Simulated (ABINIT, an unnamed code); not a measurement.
# A GW chain in ABINIT: LiH2N (P-42_1m)

Wanted: ground state, empty states, screening and self-energy for LiH2N (P-42_1m).

Calculated with ABINIT 10.8.3; LDA and many-body steps on it, plane waves.

### 1. Set-up

The structure is tetragonal, space group P-42_1m (No. 113). The conventional cell has a = 3.550 Å, b = 3.550 Å, c = 4.748 Å, α = 90.00°, β = 90.00°, γ = 90.00°. Nearest to Li lie 4 N at 2.06 Å. Nearest to H lie 1 N at 1.02 Å. Nearest to N lie 2 H at 1.02 Å and 4 Li at 2.06 Å. Farther neighbours and most contacts between anions are not listed.

The cell and positions are those that the Materials Project relaxed with its own functionals (PBE, PBE+U or r2SCAN), kept fixed.

### 2. Ground state

This step: ABINIT 10.8.3; DFT, LDA, plane waves, norm-conserving pseudopotentials.

The ground-state density comes first.

The input, run.abi:

```
acell 3*1.0 Angstrom
rprim 
  3.549629640000 0.000000000000 0.000000000000
  0.000000000000 3.549629640000 0.000000000000
  0.000000000000 0.000000000000 4.747717750000
ntypat 3
znucl 3 1 7
natom 8
typat 1 1 2 2 2 2 3 3
xred 
  0.500000000000 0.500000000000 0.000000000000
  0.000000000000 0.000000000000 0.000000000000
  0.155680380000 0.655680380000 0.640877360000
  0.344319620000 0.155680380000 0.359122640000
  0.844319620000 0.344319620000 0.640877360000
  0.655680380000 0.844319620000 0.359122640000
  0.000000000000 0.500000000000 0.780522380000
  0.500000000000 0.000000000000 0.219477620000
pp_dirpath "pseudos"
pseudos "Li.upf, H.upf, N.upf"
ecut 36
ngkpt 6 6 4
nshiftk 1
shiftk 0 0 0
kptopt 1
chksymbreak 0
nband 18
occopt 1
tolvrs 1e-10
nstep 60
prtwf 0
optforces 0
optstress 0
indata_prefix "in"
outdata_prefix "out"
tmpdata_prefix "tmp"
```

On the command line:

```sh
$ OMP_NUM_THREADS=1 mpirun -n 4 abinit run.abi > log
```

Numbers of over 12 decimals in the logs are rounded to 6 here.

What it wrote:

```text
.Version 10.8.3 of ABINIT. v10.8.2 released Aug 2026.

 Symmetries : space group P-4 2_1 m (#113); Bravais tP (primitive tetrag.)
================================================================================
 Values of the parameters that define the memory need of the present run
     intxc =       0    ionmov =       0      iscf =       7    lmnmax =       4
     lnmax =       4     mgfft =      50  mpssoang =       2    mqgrid =    3001
     natom =       8  nloc_mem =       1    nspden =       1   nspinor =       1
    nsppol =       1      nsym =       8    n1xccc =    2501    ntypat =       3
    occopt =       1   xclevel =       1
-    mband =          18        mffmem =           1         mkmem =           8
       mpw =        4191          nfft =       80000          nkpt =          30
================================================================================
  Rough estimation (10% accuracy) of disk space for files :
================================================================================

--------------------------------------------------------------------------------
------------- Echo of variables that govern the present computation ------------
--------------------------------------------------------------------------------
 -outvars: echo values of preprocessed input variables --------
            acell      1.8897261259E+00  1.8897261259E+00  1.8897261259E+00 Bohr

      chksymbreak           0
             ecut      3.60000000E+01 Hartree
-          fftalg         312

              ixc       -1012
              kpt      0.00000000E+00  0.00000000E+00  0.00000000E+00
                       1.66666667E-01  0.00000000E+00  0.00000000E+00
                       3.33333333E-01  0.00000000E+00  0.00000000E+00
                       5.00000000E-01  0.00000000E+00  0.00000000E+00
                       1.66666667E-01  1.66666667E-01  0.00000000E+00
                       3.33333333E-01  1.66666667E-01  0.00000000E+00
                       5.00000000E-01  1.66666667E-01  0.00000000E+00
                       3.33333333E-01  3.33333333E-01  0.00000000E+00
                       5.00000000E-01  3.33333333E-01  0.00000000E+00
   [... 19 further rows ...]
                       5.00000000E-01  3.33333333E-01  5.00000000E-01
                       5.00000000E-01  5.00000000E-01  5.00000000E-01
         kptrlatt        6    0    0      0    6    0      0    0    4
          kptrlen      3.58875451E+01
P           mkmem           8
            natom           8
            nband          18
            ngfft          40      40      50
             nkpt          30
            nstep          60
             nsym           8
           ntypat           3
              occ      2.000000  2.000000  2.000000  2.000000  2.000000  2.000000
                       2.000000  2.000000  2.000000  2.000000  0.000000  0.000000
                       0.000000  0.000000  0.000000  0.000000  0.000000  0.000000
        optforces           0
        optstress           0
            prtwf           0
            rprim      3.5496296400E+00  0.0000000000E+00  0.0000000000E+00
[...]
spgroup         113

           tolvrs      1.00000000E-10

             xred      5.0000000000E-01  5.0000000000E-01  0.0000000000E+00
[...]
znucl        3.00000    1.00000    7.00000

================================================================================

 chkinp: Checking input parameters for consistency.

================================================================================
== DATASET  1 ==================================================================
-   mpi_nproc: 4, omp_nthreads: 1 (-1 if OMP is not activated)

--- !DatasetInfo
iteration_state: {dtset: 1, }
dimensions: {natom: 8, nkpt: 30, mband: 18, nsppol: 1, nspinor: 1, nspden: 1, mpw: 4191, }
cutoff_energies: {ecut:  36.0, pawecutdg:  -1.0, }
electrons: {nelect:   2.00000000E+01, charge:   0.00000000E+00, occopt:   1.00000000E+00, tsmear:   1.00000000E-02, }

 Real(R)+Recip(G) space primitive vectors, cartesian coordinates (Bohr,Bohr^-1):
 R(1)=  6.7078279  0.0000000  0.0000000  G(1)=  0.1490796  0.0000000  0.0000000
 R(2)=  0.0000000  6.7078279  0.0000000  G(2)=  0.0000000  0.1490796  0.0000000
 R(3)=  0.0000000  0.0000000  8.9718863  G(3)=  0.0000000  0.0000000  0.1114593
 Unit cell volume ucvol=  4.0368962E+02 bohr^3
 Angles (23,13,12)=  9.00000000E+01  9.00000000E+01  9.00000000E+01 degrees

 getcut: wavevector=  0.0000  0.0000  0.0000  ngfft=  40  40  50
         ecut(hartree)=     36.000   => boxcut(ratio)=   2.06334

--- Pseudopotential description ------------------------------------------------
- Li Generated using ONCVPSP code by D. R. Hamann
-  3.00000   3.00000  180309                  znucl, zion, pspdat
12 -1012 1 -1 1944                            pspcod,pspxc,lmax,lloc,mmax
     nproj     2     2
  pspatm : epsatm=    2.61415252
         --- l  ekb(1:nproj) -->
[...]
pspatm: atomic psp has been read  and splines computed

- H Generated using ONCVPSP code by D. R. Hamann
-  1.00000   1.00000  180309                  znucl, zion, pspdat
12 -1012 1 -1 1180                            pspcod,pspxc,lmax,lloc,mmax
     nproj     2     1
  pspatm : epsatm=    0.35439867
         --- l  ekb(1:nproj) -->
[...]
1   -0.275071
 pspatm: atomic psp has been read  and splines computed

- N Generated using ONCVPSP code by D. R. Hamann
-  7.00000   5.00000  180309                  znucl, zion, pspdat
12 -1012 1 -1 1058                            pspcod,pspxc,lmax,lloc,mmax
     nproj     2     2
  pspatm : epsatm=    5.30777321
         --- l  ekb(1:nproj) -->
[...]
pspatm: atomic psp has been read  and splines computed

   3.45228922E+02                                ecore*ucvol(ha*bohr**3)
--------------------------------------------------------------------------------

_setup2: Arith. and geom. avg. npw (full set) are    4164.674    4164.657

================================================================================

--- !BeginCycle
iteration_state: {dtset: 1, }
solver: {iscf: 7, nstep: 60, nline: 4, wfoptalg: 0, }
tolerances: {tolvrs: 1.00E-10, }

     iter   Etot(hartree)      deltaE(h)  residm     vres2
 ETOT  1  -37.000812878752    -3.700E+01 4.802E-02 1.927E+03
 ETOT  2  -37.088063670740    -8.725E-02 2.203E-02 9.791E+02
 ETOT  3  -37.407271211831    -3.192E-01 6.754E-03 5.701E+01
 ETOT  4  -37.414246205120    -6.975E-03 2.101E-03 2.459E+00
 ETOT  5  -37.414779981542    -5.338E-04 2.423E-04 6.476E-02
 ETOT  6  -37.414783250965    -3.269E-06 1.167E-04 3.216E-03
 ETOT  7  -37.414783540780    -2.898E-07 1.610E-04 3.915E-05
 ETOT  8  -37.414783552457    -1.168E-08 8.028E-05 4.541E-06
 ETOT  9  -37.414783552979    -5.218E-10 1.176E-04 7.849E-08
 ETOT 10  -37.414783553005    -2.643E-11 7.497E-05 2.177E-09
 ETOT 11  -37.414783553008    -2.352E-12 8.157E-05 1.613E-11

 At SCF step   11       vres2   =  1.61E-11 < tolvrs=  1.00E-10 =>converged.

--- !ResultsGS
iteration_state: {dtset: 1, }
comment   : Summary of ground state results
lattice_vectors:
- [  6.7078279,   0.0000000,   0.0000000, ]
- [  0.0000000,   6.7078279,   0.0000000, ]
- [  0.0000000,   0.0000000,   8.9718863, ]
lattice_lengths: [   6.70783,    6.70783,    8.97189, ]
lattice_angles: [ 90.000,  90.000,  90.000, ] # degrees, (23, 13, 12)
lattice_volume:   4.0368962E+02
convergence: {deltae: -2.352E-12, res2:  1.613E-11, residm:  8.157E-05, diffor:  0.000E+00, }
etotal    :  -3.74147836E+01
entropy   :   0.00000000E+00
fermie    :  -7.34908751E-03
cartesian_stress_tensor: null
pressure_GPa: null
xred      :
- [  5.0000E-01,   5.0000E-01,   0.0000E+00, Li]
- [  0.0000E+00,   0.0000E+00,   0.0000E+00, Li]
- [  1.5568E-01,   6.5568E-01,   6.4088E-01,  H]
- [  3.4432E-01,   1.5568E-01,   3.5912E-01,  H]
- [  8.4432E-01,   3.4432E-01,   6.4088E-01,  H]
- [  6.5568E-01,   8.4432E-01,   3.5912E-01,  H]
- [  0.0000E+00,   5.0000E-01,   7.8052E-01,  N]
- [  5.0000E-01,   0.0000E+00,   2.1948E-01,  N]
cartesian_forces: null
force_length_stats: {min: null, max: null, mean: null, }

 Integrated electronic density in atomic spheres:
 ------------------------------------------------
 Atom  Sphere_radius  Integrated_density
[...]
================================================================================

 ----iterations are completed or convergence reached----

 Mean square residual over all n,k,spin=   34.580E-08; max=  81.569E-06
 reduced coordinates (array xred) for    8 atoms
[...]
0.344319620000      0.155680380000      0.359122640000
       0.844319620000      0.344319620000      0.640877360000
       0.655680380000      0.844319620000      0.359122640000
       0.000000000000      0.500000000000      0.780522380000
       0.500000000000      0.000000000000      0.219477620000
 rms dE/dt=  0.0000E+00; max dE/dt=  0.0000E+00; dE/dt below (all hartree)
    1       0.000000000000      0.000000000000      0.000000000000
    2       0.000000000000      0.000000000000      0.000000000000
    3       0.000000000000      0.000000000000      0.000000000000
    4       0.000000000000      0.000000000000      0.000000000000
    5       0.000000000000      0.000000000000      0.000000000000
    6       0.000000000000      0.000000000000      0.000000000000
    7       0.000000000000      0.000000000000      0.000000000000
    8       0.000000000000      0.000000000000      0.000000000000

 cartesian coordinates (angstrom) at end:
    1      1.774815     1.774815     0.000000
    2      0.000000     0.000000     0.000000
    3      0.552608     2.327423     3.042705
    4      1.222207     0.552608     1.705013
    5      2.997022     1.222207     3.042705
    6      2.327423     2.997022     1.705013
    7      0.000000     1.774815     3.705700
    8      1.774815     0.000000     1.042018
 length scales=  1.889726125908  1.889726125908  1.889726125908 bohr
              =  1.000000000000  1.000000000000  1.000000000000 angstroms
 prteigrs : about to open file out_EIG
 Fermi (or HOMO) energy (hartree) =  -0.00735   Average Vxc (hartree)=  -0.33759
 Eigenvalues (hartree) for nkpt=  30  k points:
 kpt#   1, nband= 18, wtk=  0.00694, kpt=  0.0000  0.0000  0.0000 (reduced coord)
  -1.56049   -1.55612   -0.55965   -0.52869   -0.20158   -0.20158   -0.14000   -0.06065
  -0.00735   -0.00735    0.11423    0.18086    0.33624    0.33624    0.34396    0.41635
   0.45658    0.46331
 prteigrs : prtvol=0 or 1, do not print more k-points.

--- !EnergyTerms
iteration_state     : {dtset: 1, }
comment             : Components of total free energy in Hartree
kinetic             :  2.70168939139548E+01
hartree             :  1.10969349913793E+01
xc                  : -1.07345001479950E+01
Ewald energy        : -1.95233349004813E+01
psp_core            :  8.55184053147499E-01
local_psp           : -3.44723913936120E+01
non_local_psp       : -1.16535700694011E+01
total_energy        : -3.74147835530077E+01
total_energy_eV     : -1.01810812657067E+03
band_energy         : -9.81272432865733E+00

== END DATASET(S) ==============================================================
================================================================================

 -outvars: echo values of variables after computation  --------
           etotal     -3.7414783553E+01
            nband          18
             nkpt          30
          spgroup         113
 [... the other variables as echoed above ...]

 Calculation completed.
```

Run time: 33 s. Hardware: 4 MPI ranks of Intel Xeon Platinum 8259CL at 2.50GHz (Skylake/Cascade Lake), shared host; peak memory 0.37 GiB.

This step gave:

- total energy: -1018.1081 eV
- gap: 3.308 eV
- k of the valence top: 0, 0, 0
- k of the conduction bottom: 0, 0, 0
- least direct gap: 3.308 eV

The gap is direct, at Γ.

[end of part 1 of 3]

[Paths, hosts, dates, memory and timing lines, banners, echoed tables and standing remarks are left out of the program output.]

[Logs are printed without paths, hosts, clocks, repeated set-up lines and the standing remarks that a program may print on its own settings, such as how far it seeks lower states.]

[Runs of the session that timed out or met a known fault of the program may be left out.]

[Hosts, paths, dates, database ids (printed as entryN), source tags and the programs' standing remarks are cut or masked in the printed files.]

[G0W0 gaps are taken among the corrected bands and points alone; a level outside them can change the order at an edge.]

[Where the unnamed code stands beside ABINIT at settings called matched, ABINIT's density can come from a denser mesh and the files from another edition; pairs whose starting gaps differed by over 0.03 eV were left out, so agreement reads better than it is.]
